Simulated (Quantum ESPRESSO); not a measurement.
# Calculated records

## SrO (Fm-3m): zone-centre phonons

It takes space group Fm-3m (No. 225, cubic). Conventional cell: a = 5.061 Å, b = 5.061 Å, c = 5.061 Å, α = 90.00°, β = 90.00°, γ = 90.00°. Nearest to Sr lie 6 O at 2.53 Å. Nearest to O lie 6 Sr at 2.53 Å. Farther neighbours and most contacts between anions are not listed.

| Property | Result |
| --- | --- |
| method | DFT LDA, scalar-relativistic, plane waves, PseudoDojo norm-conserving pseudopotentials |
| program | Quantum ESPRESSO 7.5 |
| settings of one run | cutoff 84 Ry, 6×6×6 k-mesh, fixed occupations, response threshold 1.00e-18, field response on, q point (0, 0, 0) |
| notes | The database entry behind the starting cell differs from later determinations by our own check (about 0.5 % short). Left out of this account: PBE with PseudoDojo NC, since it is gradient-corrected and no frozen-mode check or second program bears its response out; PBEsol with PseudoDojo NC, since it is gradient-corrected and no frozen-mode check or second program bears its response out. What is said of the levels holds for those shown. These are harmonic frequencies at zero temperature: anharmonic shifts and linewidths and thermal expansion are left out. |
| space group after relaxation | Fm-3m |
| volume per atom | 16.2 Å³ |
| gap on the k-mesh | 3.13 eV |
| highest optical zone-centre mode (no LO-TO term) | 216.4 cm⁻¹ |
| highest mode moved by the LO-TO term | 474.1 cm⁻¹ |
| mean high-frequency dielectric constant | 3.88 |
| largest Born charge in size (third of the trace) | 2.48 e |
| mean static dielectric constant | 18.6 |
| imaginary optical modes at the zone centre (no q mesh in this session) | none |

At the LDA level the optical modes of SrO (Fm-3m) at the zone centre (no LO-TO term) lie at 216 cm⁻¹. Along the directions run, the highest mode that the macroscopic field moves lies at 474 cm⁻¹.

Wall times in the study that this comes from, which may hold more runs than are used here (LDA, SrO, 2 atoms, k-mesh 6×6×6), on shared hosts:

| program | run | cutoff | hardware | runs | wall time |
| --- | --- | --- | --- | --- | --- |
| Quantum ESPRESSO's pw.x | SCF | 84 Ry | 4 MPI ranks of Intel Xeon Platinum 8488C (Sapphire Rapids) | 2 | 3.1 to 3.5 s each |
| Quantum ESPRESSO's pw.x | cell relaxation | 101 Ry | 4 MPI ranks of Intel Xeon Platinum 8488C (Sapphire Rapids) | 1 | 14 s |
| Quantum ESPRESSO's ph.x | phonons by linear response | 84 Ry | 4 MPI ranks of Intel Xeon Platinum 8488C (Sapphire Rapids) | 1 | 34 s |
| Quantum ESPRESSO's dynmat.x | zone-centre modes, IR and Raman | 84 Ry | 1 thread of Intel Xeon Platinum 8488C (Sapphire Rapids) | 2 | 0.59 to 0.6 s each |

Each time is that of one step. Some steps read the files of earlier runs, which need not all be listed here.

[Hosts, paths, dates, database ids (printed as entryN), source tags and the programs' standing remarks are cut or masked in the printed files.]
